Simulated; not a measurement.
# MnO (Manganosite): parallel and opposed starts

Wanted: the moments of MnO (Manganosite) and the energy of each order that was tried.

Method: PBEsol with U = 4 eV on Mn d; plane-wave spin-polarised DFT, collinear, PAW, self-consistent single point; PAW set soft_1.

### Step 1. The structure

The structure is cubic, space group Fm-3m (No. 225). The conventional cell has a = 4.446 Å, b = 4.446 Å, c = 4.446 Å, α = 90.00°, β = 90.00°, γ = 90.00°. Nearest to Mn lie 6 O at 2.22 Å. Nearest to O lie 6 Mn at 2.22 Å. Farther neighbours and most contacts between anions are not listed.

### Step 2. Start 1: ferro +

The first start has every moment pointing the same way.

input.yaml reads:

```yaml
crystal:
  lattice:
    - [0.0, 2.223, 2.223]
    - [2.223, 0.0, 2.223]
    - [2.223, 2.223, 0.0]
  atoms:
    - { symbol: Mn, position: [0.0, 0.0, 0.0], spin: 4.5 }
    - { symbol: O, position: [0.5, 0.5, 0.5] }
magnetization:
  spin_polarized: true
kpoints:
  mp_grid: { grid: [10, 10, 10] }
hamiltonian:
  xc: pbesol
  hubbard:
    sites: [{ species: Mn, l: d, u_eff: 4.0 }]
    projectors: ortho-atomic
  pseudopotentials: { kind: paw, paw: { folder: soft_1 }, xc_functional: pbe }
scf:
  occupations: { method: fermi_dirac, width: 0.05 }
checkpoint:
  write: ground.run
  compress: false
  write_wavefunctions: false
  write_every: 100000
output:
  write_density: true
  write_potential: true
  elf: true
  volumetric_format: npy
```

On the command line:

```bash
$ dft run input.yaml --threads 4 --pin off --max-ram 8192MiB --backend cpu --events-out ev --progress --plain --runs-dir out
```

Numbers of over 12 decimals in the logs are rounded to 6 here.

Output:

```text
Engine: dft, x86_64-unknown-linux-gnu
Pseudopotentials: kind: paw
Pseudopotential: Mn, paw, valence charge 15, recommended cutoff 420 eV (normal), soft_1/Mn.paw
Pseudopotential: O, paw, valence charge 6, recommended cutoff 420 eV (normal), soft_1/O.paw
Functional definition: PBEsol
  exchange = pbesol_x
  correlation = pbesol_c
Crystal: 2 atoms, lattice volume = 21.971 Å³
Basis set: ecut = 420 eV, 411 PW (Γ)
Bands: 17, of which v1, the nominal top of the filled ones, is band 11 counted from 1 (10 counted from 0)
Symmetry: 48 space group operations
Space group: Fm-3m (ITA 225), of the structure as read, at distance tolerance 2.8e-5 Å
Magnetic group: BNS 225.116 (UNI 1618), of the structure as read, at distance tolerance 2.8e-5 Å
k-points: 47 of 1000
Non-local potential: Mn, projectors of the file, l = 0: 3, l = 1: 2, l = 2: 3, l = 3: 1
Non-local potential: O, projectors of the file, l = 0: 2, l = 1: 2, l = 2: 1
PAW form: soft (Blöchl's): semilocal exchange-correlation on the pseudo side does not see the compensation charge
PAW frozen core: Mn, regenerated for the run's functional, and the local potential with it (the file was generated under x = pbe(κ = 0.804, μ = 0.219515), c = pbe(β = 0.066725))
PAW frozen core: O, regenerated for the run's functional, and the local potential with it (the file was generated under x = pbe(κ = 0.804, μ = 0.219515), c = pbe(β = 0.066725))
PAW one-centre angular grid: Mn, 590 points (default); XC on 64 Gauss nodes
PAW one-centre angular grid: O, 110 points (default); XC on 64 Gauss nodes
Initial density: superposition of atomic densities (chi_scale 0.1, normalization cell, long waves kept (reshape's long-wave potential 0.00 eV rms))
Starting moments: Σ|m| = 4.5 μB on 1 of 2 sites
Initial wavefunctions: pseudopotential atomic-orbital guess
Functional: x = pbesol(κ = 0.804, μ = 0.123457), c = pbesol(β = 0.046)
SCF iter   1: F=—  HF=-4429.514225 eV  |F-HF|=—  |Δ(HF+E_count)|=         —  Δρ=1.06e-1 (↑1.06e-1 ↓9.20e-2)  dr2=6.33e0  dr2_m=2.33e-1  M=4.900 μB ∫|m|=4.900 μB  β_m=1.00  ethr=3.10e-3  ⟨swp⟩=4.9  Hψ=6849  notcnv=0
preconditioner: auto → none  [metal: Δε(μ)=0.048 eV  Ē_g=13.739 eV  σ=0.050 eV  W_gap=0.23  n_scr=8 (ndim 8)  ℏωp=28.6 eV  f_vac=0.000  D(μ)=0.68/eV (n_scr^D=0)  sad-step TF]
SCF iter   2: F=—  HF=-4428.699910 eV  |F-HF|=—  |Δ(HF+E_count)|=   8.14e-1  Δρ=5.67e-2 (↑5.67e-2 ↓1.97e-2)  dr2=1.00e0  dr2_m=1.07e-1  M=5.000 μB ∫|m|=5.000 μB  β_m=1.00  ethr=3.10e-3  ⟨swp⟩=2.5  Hψ=3741  notcnv=0  defer=133
SCF iter   3: F=—  HF=-4428.518520 eV  |F-HF|=—  |Δ(HF+E_count)|=   1.81e-1  Δρ=1.66e-2 (↑1.66e-2 ↓1.04e-2)  dr2=1.38e-1  dr2_m=5.64e-3  M=5.000 μB ∫|m|=5.000 μB  β_m=1.00  ethr=3.10e-3  ⟨swp⟩=2.5  Hψ=2734  notcnv=0  defer=131
SCF iter   4: F=—  HF=-4428.551182 eV  |F-HF|=—  |Δ(HF+E_count)|=   3.27e-2  Δρ=7.43e-3 (↑7.43e-3 ↓4.34e-3)  dr2=8.22e-3  dr2_m=1.93e-3  M=5.000 μB ∫|m|=5.000 μB  β_m=1.00  ethr=6.56e-4  ⟨swp⟩=2.4  Hψ=2355  notcnv=0  defer=131
SCF iter   5: F=—  HF=-4428.594570 eV  |F-HF|=—  |Δ(HF+E_count)|=   4.34e-2  Δρ=1.83e-3 (↑9.79e-4 ↓1.83e-3)  dr2=5.22e-4  dr2_m=2.62e-4  M=5.000 μB ∫|m|=5.000 μB  β_m=0.30  ethr=3.91e-5  ⟨swp⟩=2.0  Hψ=3229  notcnv=0  defer=131
Mixer restart at iter 5: flushing history
spin-set hold released at iteration 5 (site moments contracting): the magnetisation degrees of freedom join the quasi-Newton model from the next iteration; the mixer history was flushed
SCF iter   6: F=—  HF=-4428.610271 eV  |F-HF|=—  |Δ(HF+E_count)|=   1.57e-2  Δρ=1.11e-3 (↑1.09e-3 ↓1.11e-3)  dr2=2.36e-4  dr2_m=1.51e-4  M=5.000 μB ∫|m|=5.000 μB  β_m=0.65  ethr=2.49e-6  ⟨swp⟩=2.2  Hψ=2211  notcnv=0  defer=131
SCF iter   7: F=—  HF=-4428.625925 eV  |F-HF|=—  |Δ(HF+E_count)|=   1.57e-2  Δρ=1.26e-3 (↑8.48e-4 ↓1.26e-3)  dr2=7.71e-4  dr2_m=1.16e-5  M=5.000 μB ∫|m|=5.000 μB  β_m=0.50  ethr=1.12e-6  ⟨swp⟩=2.0  Hψ=2713  notcnv=0  defer=131
SCF iter   8: F=—  HF=-4428.625739 eV  |F-HF|=—  |Δ(HF+E_count)|=   1.86e-4  Δρ=2.52e-4 (↑2.52e-4 ↓1.37e-4)  dr2=1.04e-5  dr2_m=5.14e-6  M=5.000 μB ∫|m|=5.000 μB  β_m=0.49  ethr=1.12e-6  ⟨swp⟩=2.0  Hψ=2079  notcnv=0  defer=131
SCF iter   9: F=—  HF=-4428.625738 eV  |F-HF|=—  |Δ(HF+E_count)|=   1.11e-6  Δρ=1.17e-4 (↑1.06e-4 ↓1.17e-4)  dr2=5.64e-7  dr2_m=2.36e-6  M=5.000 μB ∫|m|=5.000 μB  β_m=0.64  ethr=4.94e-8  ⟨swp⟩=2.4  Hψ=2237  notcnv=0  defer=131
SCF iter  10: F=—  HF=-4428.625739 eV  |F-HF|=—  |Δ(HF+E_count)|=   1.17e-6  Δρ=4.36e-5 (↑4.29e-5 ↓4.36e-5)  dr2=1.17e-7  dr2_m=3.28e-7  M=5.000 μB ∫|m|=5.000 μB  β_m=0.68  ethr=4.76e-10  ⟨swp⟩=5.9  Hψ=6511  notcnv=0
SCF iter  11: F=-4428.625739 eV  HF=-4428.625739 eV  |F-HF|=5.83e-9  |Δ(HF+E_count)|=   1.21e-7  Δρ=9.24e-6 (↑9.01e-6 ↓9.24e-6)  dr2=1.31e-9  dr2_m=1.62e-8  M=5.000 μB ∫|m|=5.000 μB  ethr=4.76e-10  ⟨swp⟩=3.5  Hψ=4984  notcnv=0
SCF 1 converged in 11 iterations: F = -4428.625739 eV  dr2 = 1.31e-9
  greatest PAW one-centre occupation: 1.000 electrons in one spin orbital (limit 2), on the Mn atom at site 0 (counted from 0), in its partial waves of l = 1
SCF converged after 11 iterations
Magnetization: 5.0000 μB (13.0000 up, 8.0000 down)
Absolute magnetization: 5.0000 μB (∫|ρ↑−ρ↓|, with the PAW one-centre terms)
Spin contamination: 0.0051 ħ² per cell (⟨S²⟩ above its minimum at these occupations)
Per-site moments (μB) at R_I (Å): [(4.269023, 0.9169875), (0.176722, 0.9169875)]
Free energy (F): -4428.625739 eV
Harris-Foulkes:  -4428.625739 eV  (|F-HF|=5.83e-9)
Internal energy: -4428.625490 eV  (E = F + TS)
E sigma→0 (E₀):  -4428.625615 eV
Entropy (-TS):   -0.000249 eV (-0.125 meV/atom)
Fermi energy:    12.736947 eV
--- Per-component energies (eV) ---
  E_band       = -259.945844
  E_kinetic    = 480.180391
  E_local      = -2454.774316  (includes V_loc(G=0)·N_el)
  E_nonlocal   = 524.466474
  E_hartree    = 913.121882
  E_xc         = -176.207042
  E_vxc        = -226.070757  (∫ρ·V_xc dr)
  E_hubbard    = 0.543402  (on-site DFT+U / exact-exchange correction)
  E_vhub       = -9.434093  (the Hubbard potential's part of the band-sum identity)
  E_paw        = -1460.669558  (= ΣΔE_a)
  E_vpaw       = -400.556056  (= ΣTr[D̂ρ^β])
  E_aug_tail   = 0.000859  (compensation charges beyond the density's cutoff)
  E_ewald      = -2255.492519
  E_core_change = 0.204938  (= ΣΔE_core)
  E_smearing   = -0.000249  (= −TS)
  E_closure    = -0.000000  (closes the sum)
  Σ components = -4428.625739   (vs F -4428.625739, Δ=0.00e0)
--- Band table (eV; the first three rows and the last of 94) ---
  k-point 0 ↑: bands = [... 7 lower, 7.7579, 8.3023, 8.3023, 9.7687, 9.7687, 9.7687, 12.5895, 26.8142, ... 2 higher]
  k-point 1 ↑: bands = [... 7 lower, 7.6766, 8.0176, 8.0176, 9.3493, 10.2593, 10.2593, 13.3469, 25.7292, ... 2 higher]
  k-point 2 ↑: bands = [... 7 lower, 7.0780, 8.1233, 8.1233, 9.1167, 11.0900, 11.0900, 14.6880, 23.7970, ... 2 higher]
  k-point 46 ↓: bands = [... 7 lower, 8.4013, 15.6393, 16.6609, 16.9076, 17.4873, 17.5242, 21.7825, 22.5522, ... 2 higher]
Occupation matrices written to <dir>
```

Elapsed: 1.6 s, on 4 threads of Intel Xeon 6975P-C (Granite Rapids), shared host; peak memory 0.35 GiB; 2.9 s of CPU time.

The column dr2 measures how far the density is from self-consistency, as an energy; F and HF (Harris–Foulkes) agree once it is small.

Site moment by atom:

| atom | site moment (μB) |
| --- | --- |
| Mn1 | 4.27 |
| O2 | 0.18 |

The run ends ferromagnetic, with moments up to 4.27 μB.

Spin density in the ac plane of the conventional cell at fractional y = 0.000, with atoms of Mn and O within 0.2 Å of it.

Ten even steps from '0' (0.01 × 1e0 e/Å³) to '9' (8.62 × 1e0 e/Å³), each cell a mean:
```
73000000000015
10000000000001
00000000000000
00000000000000
00000000000000
00000034100000
00000179400000
00000157300000
00000011000000
00000000000000
00000000000000
00000000000000
41000000000003
94000000000017
```
Columns run along a (4.4 Å), rows up along c (4.4 Å), edges of the conventional cell, whose origin can differ from the input's. Atoms in or near the plane, at fractional coordinates: Mn at (0.00, 0.00), Mn at (0.50, 0.50), O at (0.50, 0.00), O at (0.00, 0.50).

Valence density in the ac plane of the conventional cell at fractional y = 0.000, with atoms of Mn and O within 0.2 Å of it. It is the smooth field of the valence electrons, not physical close to the nuclei.

Values in e/Å³, 14 rows by 14 columns, each cell a mean:
```
20  9  2  0  1  2  5  6  3  1  0  1  4 15
 5  2  1  0  0  1  2  2  1  1  0  0  1  4
 1  0  0  0  0  0  1  1  0  0  0  0  0  1
 0  0  0  0  0  0  0  0  0  0  0  0  0  0
 1  1  0  0  0  1  2  2  1  0  0  0  1  1
 4  2  1  0  0  2  9 11  5  1  0  0  1  3
 8  4  1  0  1  5 20 26 11  2  0  1  2  6
 6  3  1  0  1  4 15 20  9  2  0  1  2  5
 2  1  1  0  0  1  4  5  2  1  0  0  1  2
 1  0  0  0  0  0  1  1  0  0  0  0  0  1
 0  0  0  0  0  0  0  0  0  0  0  0  0  0
 2  1  0  0  0  1  1  1  1  0  0  0  1  2
11  5  1  0  0  1  3  4  2  1  0  0  2  9
26 11  2  0  1  2  6  8  4  1  0  1  5 20
```
Columns run along a (4.4 Å), rows up along c (4.4 Å), edges of the conventional cell, whose origin can differ from the input's. Atoms in or near the plane, at fractional coordinates: Mn at (0.00, 0.00), Mn at (0.50, 0.50), O at (0.50, 0.00), O at (0.00, 0.50).

ELF in the ac plane of the conventional cell at fractional y = 0.000, with atoms of Mn and O within 0.2 Å of it. It is the smooth field of the valence electrons, not physical close to the nuclei.

Ten even steps from '0' (0.09) to '9' (0.79), each cell a mean:
```
86306976992158
54104999971035
10001466530001
22100000000012
98510133200379
89820467520599
48921589730696
69921588630697
99710355410499
65300011000146
00000122210000
32003799851013
75205998982046
97306964892158
```
Columns run along a (4.4 Å), rows up along c (4.4 Å), edges of the conventional cell, whose origin can differ from the input's. Atoms in or near the plane, at fractional coordinates: Mn at (0.00, 0.00), Mn at (0.50, 0.50), O at (0.50, 0.00), O at (0.00, 0.50).

### Step 3. Order 2, typed as antiferro q=(0,1/2,1/2) +−

Wavevectors q are in fractions of the reciprocal vectors of the first cell as typed.

Now an order with opposed moments, at the same cutoff and smearing.

The shells start from the occupation matrices of the lowest run so far, in the hope that the orders share one orbital state.

The cell is doubled to 4 atoms to hold this order.

input.yaml reads:

```yaml
crystal:
  lattice:
    - [0.0, 2.223, 2.223]
    - [4.446, 0.0, 4.446]
    - [4.446, 2.223, 2.223]
  atoms:
    - { symbol: Mn, position: [0.0, 0.0, 0.0], spin: 4.5 }
    - { symbol: Mn, position: [0.0, 0.5, 0.0], spin: -4.5 }
    - { symbol: O, position: [0.5, 0.0, 0.5] }
    - { symbol: O, position: [0.5, 0.5, 0.5] }
magnetization:
  spin_polarized: true
kpoints:
  mp_grid: { grid: [10, 5, 10] }
hamiltonian:
  xc: pbesol
  hubbard:
    occupation_matrices:
      a0_more:
        matrix:
          - [0.9943, 0.0, 0.0, 0.0, 0.0]
          - [0.0, 0.998, 0.0, 0.0, 0.0]
          - [0.0, 0.0, 0.998, 0.0, 0.0]
          - [0.0, 0.0, 0.0, 0.9943, 0.0]
          - [0.0, 0.0, 0.0, 0.0, 0.998]
      a0_less:
        matrix:
          - [0.0916, 0.0, 0.0, 0.0, 0.0]
          - [0.0, 0.0309, 0.0, 0.0, 0.0]
          - [0.0, 0.0, 0.0309, 0.0, 0.0]
          - [0.0, 0.0, 0.0, 0.0916, 0.0]
          - [0.0, 0.0, 0.0, 0.0, 0.0309]
    sites:
      - { site: 0, l: d, u_eff: 4.0, starting_ns: [{ spin: up, occupation_matrix: a0_more }, { spin: down, occupation_matrix: a0_less }] }
      - { site: 1, l: d, u_eff: 4.0, starting_ns: [{ spin: up, occupation_matrix: a0_less }, { spin: down, occupation_matrix: a0_more }] }
    projectors: ortho-atomic
  pseudopotentials: { kind: paw, paw: { folder: soft_1 }, xc_functional: pbe }
scf:
  occupations: { method: fermi_dirac, width: 0.05 }
  lower_state_search: "off"
checkpoint:
  write: ground.run
  compress: false
  write_wavefunctions: false
  write_every: 100000
```

Output:

```text
basis.fft_grid_basis auto: the FFT boxes are laid along the combinations [[1, 0, 0], [0, 1, -1], [-1, 0, 1]] of the cell's own vectors, 3.144, 3.144 and 4.446 Å long. The dense box has 24×24×30 points. Along the cell's own vectors, as sized, it would have 24×45×40, 2.50 times as many. basis.fft_grid_basis: typed keeps the cell's own vectors: state it where this run's energies or levels are differenced outside the engine with another run's, or held beside a run that keeps those vectors.
[...]
Crystal: 4 atoms, lattice volume = 43.942 Å³
Basis set: ecut = 420 eV, 855 PW (Γ), FFT grids on a1, a2−a3, −a1+a3
Bands: 31, of which v1, the nominal top of the filled ones, is band 21 counted from 1 (20 counted from 0)
Symmetry: 16 space group operations
[...]
k-points: 63 of 500
[...]
Starting moments: Σ|m| = 9 μB on 2 of 4 sites
Starting magnetic order: antiferromagnet; a translation exchanges its spin sublattices: spin-degenerate at every k-point
[...]
SCF iter   1: F=—  HF=-8859.249519 eV  |F-HF|=—  |Δ(HF+E_count)|=         —  Δρ=9.84e-2 (↑9.84e-2 ↓9.84e-2)  dr2=1.29e1  dr2_m=3.43e-1  M=0.000 μB ∫|m|=9.261 μB  β_m=1.00  ethr=3.10e-3  ⟨swp⟩=5.4  Hψ=6875  notcnv=0  defer=16
[...]
spin=Collinear: Kerker preconditioning applied to the charge; magnetization (m = ρ↑ − ρ↓) channel mixes plain (no charge-response kernel on spin).
SCF iter   2: F=—  HF=-8857.487910 eV  |F-HF|=—  |Δ(HF+E_count)|=    1.76e0  Δρ=4.14e-2 (↑4.14e-2 ↓4.14e-2)  dr2=1.88e0  dr2_m=2.09e-1  M=0.000 μB ∫|m|=9.566 μB  β_m=1.00  ethr=3.10e-3  ⟨swp⟩=2.4  Hψ=4154  notcnv=0  defer=176
[...]
SCF iter  11: F=-8857.350108 eV  HF=-8857.350108 eV  |F-HF|=6.62e-9  |Δ(HF+E_count)|=   7.45e-8  Δρ=6.01e-6 (↑6.01e-6 ↓6.01e-6)  dr2=8.78e-10  dr2_m=1.42e-8  M=0.000 μB ∫|m|=9.654 μB  ethr=2.38e-10  ⟨swp⟩=3.0  Hψ=3771  notcnv=0
SCF 1 converged in 11 iterations: F = -8857.350108 eV  dr2 = 8.78e-10
[...]
SCF converged after 11 iterations
Magnetization: 0.0000 μB (21.0000 up, 21.0000 down)
Absolute magnetization: 9.6543 μB (∫|ρ↑−ρ↓|, with the PAW one-centre terms)
[...]
Per-site moments (μB) at R_I (Å): [(4.256752, 0.9169875), (-4.256752, 0.9169875), (-0.058650, 0.9169875), (0.058650, 0.9169875)]
Free energy (F): -8857.350108 eV
[...]
Internal energy: -8857.350080 eV  (E = F + TS)
E sigma→0 (E₀):  -8857.350094 eV
Entropy (-TS):   -0.000028 eV (-0.007 meV/atom)
Fermi energy:    12.950017 eV
[...]
--- Specified on-site occupations, and those of the state reported ---
  electrons in the specified blocks: 10.5170 specified, 10.5178 found
  site 0 (l=d) ↓: largest change of an orbital's occupation 0.0036; electrons 0.2759 specified, 0.2827 found; spectral distance 0.0053
  site 1 (l=d) ↑: largest change of an orbital's occupation 0.0036; electrons 0.2759 specified, 0.2827 found; spectral distance 0.0053
[...]
Occupation matrices written to <dir>
```

It took 1.1 s on 4 threads; peak memory 0.45 GiB.

Site moment by atom:

| atom | site moment (μB) |
| --- | --- |
| Mn1 | 4.26 |
| Mn2 | -4.26 |
| O3 | -0.06 |
| O4 | 0.06 |

The run ends antiferromagnetic, with moments up to 4.26 μB, 24.7 meV an atom below the first run in free energy.

### Step 4. Start 3: antiferro q=(0,0,1/2) +−

A self-consistent run from these starting moments shows which magnetic state they lead to.

The shells start from the occupation matrices of the lowest run so far, in the hope that the orders share one orbital state.

This order needs a doubled cell of 4 atoms.

This run holds the same structure in another cell (b 6.288 → 3.144 Å, c 5.445 → 6.288 Å, α 30.0 → 60.0°, β 54.7 → 60.0°).

input.yaml reads:

```yaml
crystal:
  lattice:
    - [0.0, 2.223, 2.223]
    - [2.223, 0.0, 2.223]
    - [4.446, 4.446, 0.0]
  atoms:
    - { symbol: Mn, position: [0.0, 0.0, 0.0], spin: 4.5 }
    - { symbol: Mn, position: [0.0, 0.0, 0.5], spin: -4.5 }
    - { symbol: O, position: [0.5, 0.5, 0.25] }
    - { symbol: O, position: [0.5, 0.5, 0.75] }
magnetization:
  spin_polarized: true
kpoints:
  mp_grid: { grid: [10, 10, 5] }
hamiltonian:
  xc: pbesol
  hubbard:
    occupation_matrices:
      a0_more:
        matrix:
          - [0.9941, 0.0, 0.0, -0.0001, 0.0]
          - [0.0, 0.9948, 0.0, 0.0, 0.0]
          - [0.0, 0.0, 0.998, 0.0, 0.0]
          - [-0.0001, 0.0, 0.0, 0.9942, 0.0]
          - [0.0, 0.0, 0.0, 0.0, 0.9948]
      a0_less:
        matrix:
          - [0.092, 0.0, 0.0, 0.0009, 0.0]
          - [0.0, 0.0345, 0.0, 0.0, 0.0]
          - [0.0, 0.0, 0.0308, 0.0, 0.0]
          - [0.0009, 0.0, 0.0, 0.0909, 0.0]
          - [0.0, 0.0, 0.0, 0.0, 0.0345]
    sites:
      - { site: 0, l: d, u_eff: 4.0, starting_ns: [{ spin: up, occupation_matrix: a0_more }, { spin: down, occupation_matrix: a0_less }] }
      - { site: 1, l: d, u_eff: 4.0, starting_ns: [{ spin: up, occupation_matrix: a0_less }, { spin: down, occupation_matrix: a0_more }] }
    projectors: ortho-atomic
  pseudopotentials: { kind: paw, paw: { folder: soft_1 }, xc_functional: pbe }
scf:
  occupations: { method: fermi_dirac, width: 0.05 }
  lower_state_search: "off"
checkpoint:
  write: ground.run
  compress: false
  write_wavefunctions: false
  write_every: 100000
```

Output:

```text
[...]
Free energy (F): -8857.391265 eV
[...]
Internal energy: -8857.391265 eV  (E = F + TS)
E sigma→0 (E₀):  -8857.391265 eV
Fermi energy:    12.463237 eV
[...]
--- Specified on-site occupations, and those of the state reported ---
  electrons in the specified blocks: 10.5172 specified, 10.5551 found
[...]
Occupation matrices written to <dir>
[key lines of the parts left out:]
SCF converged after 11 iterations
Magnetization: -0.0000 μB (21.0000 up, 21.0000 down)
```

Run time: 6.4 s. Hardware: 4 threads; peak memory 0.85 GiB.

Site moment by atom:

| atom | site moment (μB) |
| --- | --- |
| Mn1 | 4.23 |
| Mn2 | -4.23 |
| O3 | 0.00 |
| O4 | 0.00 |

The run ends antiferromagnetic, with moments up to 4.23 μB, 34.9 meV an atom below the first run in free energy.

(Part 1 of 2 ends here.)

[Logs and program files are shortened in this print: banners, set-up blocks, solver, clock and traceback lines can be left out without a mark of their own.]

[Logs are printed without paths, hosts, clocks, repeated set-up lines and the standing remarks that a program may print on its own settings, such as how far it seeks lower states.]

[Hosts, paths, dates, database ids (printed as entryN), source tags and the programs' standing remarks are cut or masked in the printed files.]

[Where a cell is said to come from a database of computed structures, the database is the Materials Project.]
